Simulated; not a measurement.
# V_Si (0) in a 54-atom cell of Si (Fd-3m), part 2 of 2

Aim: the structure, spin and electronic states of V_Si in Si (Fd-3m) with charge 0. The model is a cell of 54 host atoms with 1 Si taken out.

Plane-wave PAW DFT, PBEsol; relaxation and single points of a defect supercell.

So far: Set-up; Relaxing the atoms, PBEsol.

### Step 3. Levels and charges at this geometry

Level of this step: plane-wave PAW DFT, PBEsol; single point of a neutral defect supercell on the structure relaxed with PBEsol.

The relaxed structure is kept and the sampling changed to a 2×2×2 shifted mesh. This run also reports how far each state near the gap is spread.

The sampling is now a 2×2×2 shifted mesh.

q0.point/input.yaml reads:

```yaml
crystal:
  checkpoint: "../q0.relax_smeared.run"
  host: checkpoint
basis:
  ecutwfc: 420
  xc_grid: 2
hamiltonian:
  xc: pbesol
kpoints:
  mp_grid: { grid: [2, 2, 2], shift: [0.5, 0.5, 0.5] }
scf:
  occupations: { method: fermi_dirac, width: 0.01 }
  max_iter: 60
output:
  forces: true
  eigenvalues: true
  charged_corrections:
    epsilon: 13.29
    static_epsilon: 13.29
    defect_position: [0.5, 0.5, 0.5]
  eigenstates: { localisation: true }
  populations: true
  band_densities: [{ bands: [v1, v1] }, { bands: [c1, c1] }]
  write_density: true
  write_potential: true
  volumetric_format: npy
  elf: true
checkpoint:
  read: "../q0.relax_smeared.run"
  write: "../q0.point.run"
  compress: false
  write_wavefunctions: false
  write_every: 100000
```

The run is started by

```console
$ dft run input.yaml --threads 4 --pin off --max-ram 6594MiB --backend cpu --events-out ev --progress --plain --runs-dir out
```

Numbers of over 12 decimals in the logs are rounded to 6 here.

The program printed:

```text
[...]
crystal.checkpoint: the structure is that of <dir>, a `relax` run, at its step 14: its result, under pbesol at a charge of 0 e; 53 atoms read, 0 with a starting moment; crystal.structure_sha256 for this input is
[...]
Crystal: 53 atoms, lattice volume = 1082.920 Å³
Basis set: ecut = 420 eV, 21187 PW (Γ), exchange–correlation on 160×160×160 points (8 copies of the dense FFT grid, shifted against one another)
Bands: 159, of which v1, the nominal top of the filled ones, is band 106 counted from 1 (105 counted from 0)
Symmetry: 1 space group operations
[...]
k-points: 4 of 8 (time reversal used)
[...]
iter 1 solved again at ethr=5.23e-4 eV; its pass at ethr=3.10e-3 eV (dr2=1.11e0 eV) is discarded
[...]
SCF iter   8: F=-32934.520051 eV  HF=-32934.520051 eV  |F-HF|=2.45e-9  |Δ(HF+E_count)|=   2.00e-7  Δρ=1.45e-6  dr2=4.87e-8  ethr=4.72e-11  ⟨swp⟩=15.8  Hψ=5000  notcnv=0
SCF 1 converged in 8 iterations: F = -32934.520051 eV  dr2 = 4.87e-8
[...]
SCF converged after 8 iterations
Free energy (F): -32934.520051 eV
[...]
Internal energy: -32934.520051 eV  (E = F + TS)
E sigma→0 (E₀):  -32934.520051 eV
Fermi energy:    6.164012 eV
[...]
--- Forces (eV/Å), atoms counted from 1 ---
  atom   1  Si    -0.00731108    -0.00800753     0.00161335
  atom   2  Si    -0.04588653    -0.04518422     0.00588892
  [... 6 atoms left out ...]
  atom   9  Si    -0.24808238     0.27246091     0.30034913
  [... 11 atoms left out ...]
  atom  21  Si     0.27205503    -0.25024294     0.30252757
  atom  22  Si     0.05756371     0.16794288    -0.09483762
  [... 1 atom left out ...]
  atom  24  Si    -0.20105487     0.00646585    -0.11522920
  atom  25  Si     0.75114429     0.74594028    -0.56764526
  [... 1 atom left out ...]
  atom  27  Si    -0.21351865    -0.21412835    -0.20584450
  [... 1 atom left out ...]
  atom  29  Si     0.08009446     0.07881554     0.19067631
  [... 3 atoms left out ...]
  atom  33  Si     0.05123870     0.11118051    -0.10715678
  [... 5 atoms left out ...]
  atom  39  Si     0.05626542     0.08617580    -0.23808379
  [... 5 atoms left out ...]
  atom  45  Si     0.11529969     0.05625484    -0.10333588
  [... 8 atoms left out ...]
  max |Σ_I F_I| component: 3.75e-5 eV/Å
--- Band table (eV) ---
[...]
[... further k-points left out ...]
--- Löwdin populations: 53 sites ---
  site symbol       q [e]
     0     Si      3.9638
     1     Si      3.9597
  [... 6 atoms left out ...]
     8     Si      4.0062
  [... 11 atoms left out ...]
    20     Si      4.0060
    21     Si      3.9529
  [... 1 atom left out ...]
    23     Si      3.9732
    24     Si      3.9752
  [... 1 atom left out ...]
    26     Si      3.9625
  [... 1 atom left out ...]
    28     Si      3.9705
  [... 3 atoms left out ...]
    32     Si      3.9539
  [... 5 atoms left out ...]
    38     Si      3.9572
  [... 5 atoms left out ...]
    44     Si      3.9540
  [... 8 atoms left out ...]
  spilling = 0.009817 (of n_electrons = 212.000000)
--- Band densities, each state counted as filled ---
  window                                       electrons  max residual (eV)  cut levels
  bands: [v1, v1]                               2.000000             3.1e-9           0
  bands: [c1, c1]                               2.000000             4.9e-4           0
```

Wall time 48 s (4 threads of Arm Neoverse V2, shared host); peak memory 3.4 GiB.

In the SCF lines HF is the Harris–Foulkes energy and dr2 the Hartree energy of the density residual, in eV; the loop may stop once dr2 is under the threshold and the program's other checks hold. Hψ counts applications of the Hamiltonian.

Under PBEsol at a 2×2×2 shifted mesh the largest force component on this structure is 0.75 eV/Å, so it isn't at rest in these settings.

States next to the filling edge at the first k-point, on the run's own zero (eigenstates.tsv). The participation number counts the atoms that a state is spread over, of 53; bands count from 0.

```csv
spin,band,energy (eV),occupation,participation,largest share on,share
both,100,5.051,2.00,47.3,Si45,0.03
both,101,5.158,2.00,37.2,Si26,0.07
both,102,5.224,2.00,27.9,Si43,0.08
both,103,5.583,2.00,46.2,Si1,0.03
both,104,5.584,2.00,47.1,Si25,0.04
both,105,5.971,2.00,18.5,Si25,0.18
both,106,6.448,0.00,10.0,Si27,0.27
both,107,6.749,0.00,49.5,Si21,0.04
both,108,6.804,0.00,49.6,Si48,0.03
both,109,6.851,0.00,47.9,Si35,0.03
both,110,6.980,0.00,16.0,Si21,0.16
```

Under PBEsol at the first k-point of a 2×2×2 shifted mesh, the highest filled state is spread over 18 of 53 atoms, and the lowest empty one, 0.48 eV above it, is spread over 10 of 53 atoms.

Valence electrons by atom (Löwdin), nearest atoms first, with the excess over far atoms of the same element, which can also hold differences between inequivalent host sites (the log counts sites from 0):

| atom | distance from the centre (Å) | electrons | excess |
| --- | --- | --- | --- |
| Si27 | 2.44 | 3.962 | 0.005 |
| Si21 | 2.45 | 4.006 | 0.049 |
| Si9 | 2.46 | 4.006 | 0.049 |
| Si25 | 3.62 | 3.975 | 0.018 |
| Si45 | 3.83 | 3.954 | -0.003 |
| Si39 | 3.83 | 3.957 | 0.000 |
| Si29 | 3.83 | 3.970 | 0.013 |
| Si33 | 3.83 | 3.954 | -0.003 |

Smooth density of the highest filled band in the ac plane at fractional y = 0.500, through the centre, with atoms of Si within 0.45 Å of it.

Ten steps, logarithmic in the rise over the least value, from '_' (0.01 × 1e-2 Å⁻³) to '@' (3.11 × 1e-2 Å⁻³), each cell a mean:
```
==++++++==::..::----::..::==++++==--++****++--::....::--++**++==
**######**==::..--==--::::++**####**++==++++++====----==++++++++
**##%%%%##++--..--====--::--++##%%%%##++--==++++++==--==++++++++
--++##%%**==--::----====------==**%%%%##==..::==++==::--====----
..--++****++--======----========--++****++::__..----::::::::..__
__::--++****++==++====--::--==++++======--::......::----==--::..
..::--==++**++==++++++==::::::==++++++==--::......::----====--::
::::--==++**++==**####**==--..::==++++++==--::....::----========
==--::==++**++--**%%@@%%##++--::--==++++====--::::::--======++++
**++--::++**++--**%%@@@@%%##++====++++++++++==--::--======++++**
####**==--++==--++##@@@@@@##**++++++++++++++++====::--++++==++**
++**##**==::::::--++##%%%%##**++++====++++++======--..--========
--==++**++--::::::--++********++++========------====::::----::::
..::--==++==----::..::--==============----::::::::----::----::..
..__..::------::::::::::::--------==------::::......::..::::::::
....__..::::::::--====--::::::----==========--::....::--::....::
..........::::::==++**++==::::--==++++++****++++==::--++++++--..
::::::....------==++******==::--++++******########++--++**##**==
--::----..::========++******==--++********####%%%%##==++**##**++
--::----::..--==------==++++==--==****++++++**##%%##++--++****++
::::::::::..::----::....::--++********==------==**##****++++==--
........::::::::::::..____::==**%%%%##++::--====--++##%%%%##==::
____........::::::....______::++##%%%%**--::======--++##%%##**--
::::--::......::::::..__........==**####++::::----::--++####**==
```
Columns run along a (11.5 Å), rows up along c (11.5 Å). Atoms in or near the plane, at fractional coordinates: Si at (0.16, 0.17), Si at (0.17, 0.50), Si at (0.17, 0.84), Si at (0.50, 0.17), Si at (0.50, 0.84), Si at (0.84, 0.17), Si at (0.83, 0.50), Si at (0.83, 0.84).

Smooth density of the lowest empty band in the ac plane at fractional y = 0.500, through the centre, with atoms of Si within 0.45 Å of it.

Ten steps, logarithmic in the rise over the least value, from '_' (0.000 Å⁻³) to '@' (0.054 Å⁻³), each cell a mean:
```
======--..__..::::::::....--++++**++======--::....::::--------==
******++==::::::------::..--++########++==----::::::------::::==
++**####++::::------------::--**%%%%##**++--::--::::::----::..--
--==++**==::::----::::--------::==****++==::..::::::..::::::....
__..::----::::----::....::----------==--::..__..::::::......____
______..::------::::......::::::::======--::..__..::::--::::..__
..__..::--====--::::::::::::--==------++++==--::....::------::::
--::::--======----======----==******++--==++++==--::--==========
++============--==**##**++====**%%@@%%##====++++++====++****++++
**++++++++++==--==##%%##**++==++##@@@@@@%%====++**++++****##****
++******++++++====**######**====++##@@@@@@##====++++++**####**++
====++**==::--==--==******++==--==++##%%%%##**==----::==******++
----==++==--::--------==++====--::--==++****++==--::::::==++++==
::::::------::::::::::--------::....::----====--::..::::::::----
........::::....::::::::::::::....____....::::::..____..::......
__..............::----::::::::......____................::::..__
..........____..--====----::------::::......::::::::::----==--::
::..::::::____..--======------==++==----::::------------==++==--
::::::::::..__..::======--::::==****++==--::--======::--==++====
::....::..____..::::------::::::==++++==--::::--====::::--====--
............____......::::::====++++++==--::::::--========--::::
________......________......--++**##**==::::--::::--++****++--..
____________..__________......::++****++--::::--::::--++++++--..
::....______........____..::------==++++==--::::::::--======--::
```
Columns run along a (11.5 Å), rows up along c (11.5 Å). Atoms in or near the plane, at fractional coordinates: Si at (0.16, 0.17), Si at (0.17, 0.50), Si at (0.17, 0.84), Si at (0.50, 0.17), Si at (0.50, 0.84), Si at (0.84, 0.17), Si at (0.83, 0.50), Si at (0.83, 0.84).

Electrostatic potential energy in the ac plane at fractional y = 0.500, through the centre, with atoms of Si within 0.45 Å of it. With pseudopotentials it is smooth inside the atoms' cores, unlike the true potential.

Ten even steps from '0' (-53 eV) to '9' (11 eV), each cell a mean:
```
99999987668999999876789999988667
88877888667888778876678877788767
88742258888886324788888852147888
99850005899987200278999861003799
99974002799998610158999985102689
99998655799999975568999998755789
99999988899999998888999999988899
99999988889999999888899999988889
89999987678999999876789999988667
88877888767899999987678887888767
88742368888999999998888852257888
99840015899999999999999861004799
99973003799999999999999985102689
99998655799999999999999998755789
99999988899999999999999999988899
99999988889999999999999999998889
89999987678999999999999999998767
88877888767888778999999987788767
88741268888886324799999863247888
99840015899986200379999862003789
99973003799998510158999985101589
99998656899999875468999998755689
99999988899999998888999999988899
99999988889999999888899999988889
```
Columns run along a (11.5 Å; values clipped at the 3rd and 97th percentile), rows up along c (11.5 Å). Atoms in or near the plane, at fractional coordinates: Si at (0.16, 0.17), Si at (0.17, 0.50), Si at (0.17, 0.84), Si at (0.50, 0.17), Si at (0.50, 0.84), Si at (0.84, 0.17), Si at (0.83, 0.50), Si at (0.83, 0.84).

From the caveats of place-levels on the PBEsol run of this state at a 2×2×2 shifted mesh, each cut to its opening words:

- charge 0: its displacements don't fall off away from the defect: farther atoms stand 0.013 Å off the host's places

### Step 4. What came out

```
charge                                                                 : 0
total moment                                                           : none, the run has no spin polarisation
energy gained in the first finished relaxation of this state as set up : 1.64 eV, from the randomly displaced start
largest displacement from the ideal sites                              : 1.28 Å
atoms nearest to the centre                                            : Si 2.44, Si 2.45, Si 2.46, Si 3.62, Si 3.83, Si 3.83, Si 3.83, Si 3.83, Si 3.83, Si 3.84, Si 3.84, Si 3.84, Si 3.84, Si 3.87 Å
highest filled state at the first k-point                              : spread over 18 of 53 atoms
lowest empty state at the first k-point                                : 0.48 eV above it, spread over 10 of 53 atoms
```

What this shows: At charge 0 the cell relaxes by 1.64 eV from its start (a figure that depends in part on that start) in its first finished relaxation; after the last one (PBEsol) atoms stand up to 1.28 Å from the ideal sites; at the first k-point the highest filled state is spread over 18 of 53 atoms and the lowest empty one lies 0.48 eV above it. place-levels (PBEsol) holds charge 0 at 0 μB (lowest) and 2 μB (0.11 eV over the lowest), and puts (+1/0) at 0.49 eV and (0/−1) at 0.52 eV (with band filling) above the valence top, with a gap of 0.46 eV. The energy fell by 1.635 eV from the randomly displaced start; against the sites as typed, Si25 ends farthest off, by 1.28 Å, once the mean shift is taken out. Fixed occupations did not converge here, and a width of 0.01 eV did. What this leaves open: PBEsol makes the gap too small and tends to spread out bound carriers; force components of up to 0.75 eV/Å remain in a run at the final settings.

[Logs are printed without paths, hosts, clocks, repeated set-up lines and the standing remarks that a program may print on its own settings, such as how far it seeks lower states.]

[Hosts, paths, dates, database ids (printed as entryN), source tags and the programs' standing remarks are cut or masked in the printed files.]

[A defect's name tells the site on which it was built; relaxed atoms can leave that site.]

[For some hosts the program warned that the k-mesh of the response run may be too coarse for force constants and the static dielectric constant; such warnings are not shown here.]
